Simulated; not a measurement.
# Effective band structure of SrAlSi with a Si vacancy, part 3 of 3

Aim: the bands of SrAlSi with a Si vacancy unfolded onto the small cell's zone, to see what the defect does to them.

DFT, PBEsol, plane-wave PAW, default files, scalar-relativistic.

So far. Step 2 (The host crystal): The run ends at a pressure of -1.34 GPa.

## (4) Effective bands (continued)

Sums over each group's atoms; left-over states aren't shared out by site. Site centres, by row:

| group | element | shell | occupied states | centre of occupied part (eV) | centre up to the window's top (eV) |
| --- | --- | --- | --- | --- | --- |
| Sr | Sr | 5s | 3.503 | -4.4 | -0.938 |
| Sr | Sr | 4p | 47.02 | -17.29 | -17.29 |
| Sr | Sr | 5p | 0.8125 | -4.125 | -3.602 |
| Si | Si | 3s | 9.039 | -7.293 | -5.454 |
| Si | Si | 3p | 24.29 | -2.86 | -2.017 |
| Al | Al | 3s | 8.894 | -5.225 | -3.479 |
| Al | Al | 3p | 19.93 | -3.147 | -1.534 |

Window up to 3.2 eV. Shell moments, by row:

| element | shell | occupied states an atom | centre of occupied part (eV) | rms width of occupied part (eV) | centre up to the window's top (eV) | rms width up to the window's top (eV) |
| --- | --- | --- | --- | --- | --- | --- |
| Al | 3s | 1.112 | -5.225 | 2.734 | -3.479 | 3.852 |
| Al | 3p | 2.491 | -3.147 | 3.33 | -1.534 | 3.537 |
| Si | 3s | 1.291 | -7.293 | 2.147 | -5.454 | 4.164 |
| Si | 3p | 3.47 | -2.86 | 2.238 | -2.017 | 2.689 |
| Sr | 5s | 0.4379 | -4.4 | 3.423 | -0.938 | 4.075 |
| Sr | 4p | 5.878 | -17.29 | 0.09217 | -17.29 | 0.09217 |
| Sr | 5p | 0.1016 | -4.125 | 2.881 | -3.602 | 3.205 |
| Sr | 4d* | 0.3108 | -1.307 | 1.542 | 1.637 | 1.55 |

The broadened DOS, unweighted empty DOS by E, zero at the Fermi level; read off at these points:

E (eV), broadened DOS, unweighted empty DOS (states/eV/cell) and a bar:
```
    -0.93        0.0 
    -0.72        0.0 
    -0.62        0.0 
    -0.42        0.3 #
    -0.23        1.8 ###
    -0.12        3.3 ######
    -0.03        5.2 ##########
     0.07        7.1 ##############
     0.28        9.4 ##################
     0.38        9.7 ###################
     0.57        9.7 ###################
     0.78        9.2 ##################
     0.88        9.0 #################
     1.07        9.2 ##################
     1.27       10.2 ####################
     1.38       10.9 #####################
     1.57       12.5 ########################
     1.77       13.7 ###########################
     1.88       13.7 ###########################
     2.08       13.0 #########################
     2.27       13.3 ##########################
     2.38       14.0 ###########################
     2.58       15.4 ##############################
```

Recipe: projected DOS times atomic cross section and asymmetry factor (linear light, 54.7° from the polarisation), occupied states only, Fermi edge at 20 K, a Lorentzian width of 0.05 eV growing by 0 eV per eV of binding energy, and a resolution of 0.35 eV. Curves are cut 10 eV under the photon energy, above any shell that the free atom's threshold puts out of reach, or at the lower edge of the window: 11.2 eV at 21.2 eV, 19.2 eV at 150 eV, 19.2 eV at 1486.7 eV and 19.2 eV at 5950 eV. A star in tables and legends marks shells that hold the states left over by the projection (2.1 % of the filled ones), a stand-in for orbitals that the files don't project on. Matrix elements of the solid and inelastic losses aren't modelled, nor non-dipole terms, which matter above 3 keV.

How the area divides among the shells (%):

| shell | 21.2 eV | 150 eV | 1486.7 eV | 5950 eV |
| --- | --- | --- | --- | --- |
| Al 3s | 9.8 | 6.1 | 3.3 | 3.0 |
| Al 3p | 9.8 | 9.0 | 0.8 | 0.2 |
| Si 3s | 8.4 | 9.1 | 5.1 | 5.1 |
| Si 3p | 25.7 | 20.4 | 2.3 | 0.6 |
| Sr 4p | 0.0 | 53.2 | 87.3 | 89.7 |
| Sr 4d* | 45.1 | 1.7 | 0.6 | 0.2 |

Cross sections used, in Mb an electron:

| shell | 21.2 eV | 150 eV | 1486.7 eV | 5950 eV |
| --- | --- | --- | --- | --- |
| Al 3s | 0.15 | 0.028 | 3.5e-4 | 1.0e-5 |
| Al 3p | 0.070 | 0.018 | 4.0e-5 | 3.1e-7 |
| Si 3s | 0.13 | 0.041 | 5.3e-4 | 1.6e-5 |
| Si 3p | 0.15 | 0.034 | 8.8e-5 | 7.5e-7 |
| Sr 4p | - | 0.046 | 0.0018 | 5.6e-5 |
| Sr 4d* | 2.5 | 0.028 | 2.4e-4 | 1.8e-6 |

States with weight above 0.08 nearest the zero at Γ of the zone, within the window kept, -9.0 to 3.5 eV (levels that the program groups as degenerate share a row):

| E (eV) | weight, total |
| --- | --- |
| -1.66 | 0.34 |
| -1.49 | 0.75 |
| -1.43 | 0.45 |
| -0.46 | 0.09 |
| -0.42 | 0.29 |
| -0.15 | 0.73 |
| -0.08 | 0.53 |
| 0.08 | 0.46 |
| 1.34 | 0.72 |
| 2.07 | 0.11 |

States with weight above 0.08 nearest the zero at K of the zone, within the window kept, -9.0 to 3.5 eV (levels that the program groups as degenerate share a row):

| E (eV) | weight, total |
| --- | --- |
| -1.03 | 0.49 |
| -0.80 | 0.14 |
| 0.04 | 0.21 |
| 0.15 | 0.91 |
| 1.79 | 0.13 |
| 2.19 | 0.42 |
| 2.53 | 0.30 |
| 2.70 | 0.78 |
| 2.90 | 0.10 |
| 3.15 | 0.09 |

States with weight above 0.08 nearest the zero at A of the zone, within the window kept, -9.0 to 3.5 eV (levels that the program groups as degenerate share a row):

| E (eV) | weight, total |
| --- | --- |
| -1.88 | 0.09 |
| -1.61 | 0.24 |
| -1.48 | 0.31 |
| -0.06 | 0.58 |
| 0.13 | 0.48 |
| 1.05 | 0.16 |
| 1.30 | 0.19 |
| 1.56 | 0.88 |
| 1.56 | 0.89 |
| 1.85 | 0.48 |

The largest force component on a free atom is 0.027 eV/Å, so the atoms are at rest for these settings too. At the Fermi level the DOS is 11.21 states/eV a cell.

## (5) Summary of results

```
least gap of the main run, on its meshes and path                                                       : under 0.05 eV or none
weight of the stored levels near the edges (6 eV each way at most) held by levels of under half a state : 62 %, in 29.3 levels a point
strongest listed peak within 13 eV of the zero, at 1486.7 eV                                            : 7.8 eV binding, mostly Si 3s
strongest listed peak within 13 eV of the zero, at 21.2 eV                                              : 0.3 eV binding, mostly Sr 4d*
```

In SrAlSi with a Si vacancy, 12 % of the unfolded weight of the stored levels near the edges (6 eV each way at most) lies in levels of weight 0.8 or more, which follow one band of the small cell, and 62 % in levels under 0.5 (counting the strongest levels, 40 or so a point); close or degenerate levels can share a band's weight without a visible splitting, and the cell has no clear gap on its mesh. At 21.2 eV the valence spectrum has its highest listed peaks within 10.8 eV at 0.3 eV (Sr 4d*), 1.5 eV (mixed, Sr 4d* leading) and 5.4 eV (mixed, Si 3p leading). At 1486.7 eV the valence spectrum has its highest listed peaks within 13 eV at 0.3 eV (mixed, Al 3s leading), 1.5 eV (Si 3p), 2.5 eV (mixed, Si 3p leading), 5.4 eV (Al 3s) and 7.8 eV (Si 3s), and the deeper Sr 4p line at 17.3 eV is higher still (without the spin–orbit splitting that a measurement shows). The shell named is the one with most of the intensity, cross sections included, not always the one with most states there. The structure comes from a computed Materials Project entry, not from a measurement. Point labels of the unfolded spectra are those of the small cell's ideal zone; band tables of other cells use their own zones, and a strained cell shifts the points a little. One cell of 23 atoms and one direction of each star were sampled; over many such cells the split levels would merge into broadened bands.

Wall times of the underlying runs (PBEsol, cutoff 420 eV), all on 2 threads of Arm Neoverse V2, shared host:

| run | formula | atoms | k-mesh | wall time |
| --- | --- | --- | --- | --- |
| SCF | SrAlSi | 3 | 6×6×6 | 1.5 s |
| relaxation of atoms | Sr8Al8Si7 | 23 | 4×4×4 | 2.3 min |
| SCF, states at listed k-points and DOS | Sr8Al8Si7 | 23 | 4×4×4 | 4.8 min |

[Logs are printed without paths, hosts, clocks, repeated set-up lines and the standing remarks that a program may print on its own settings, such as how far it seeks lower states.]

[Hosts, paths, dates, database ids (printed as entryN), source tags and the programs' standing remarks are cut or masked in the printed files.]

[Maps of the electrostatic potential energy from the program leave out the sawtooth potential of an applied field or a dipole correction, so their vacuum need not be flat; work functions include it.]
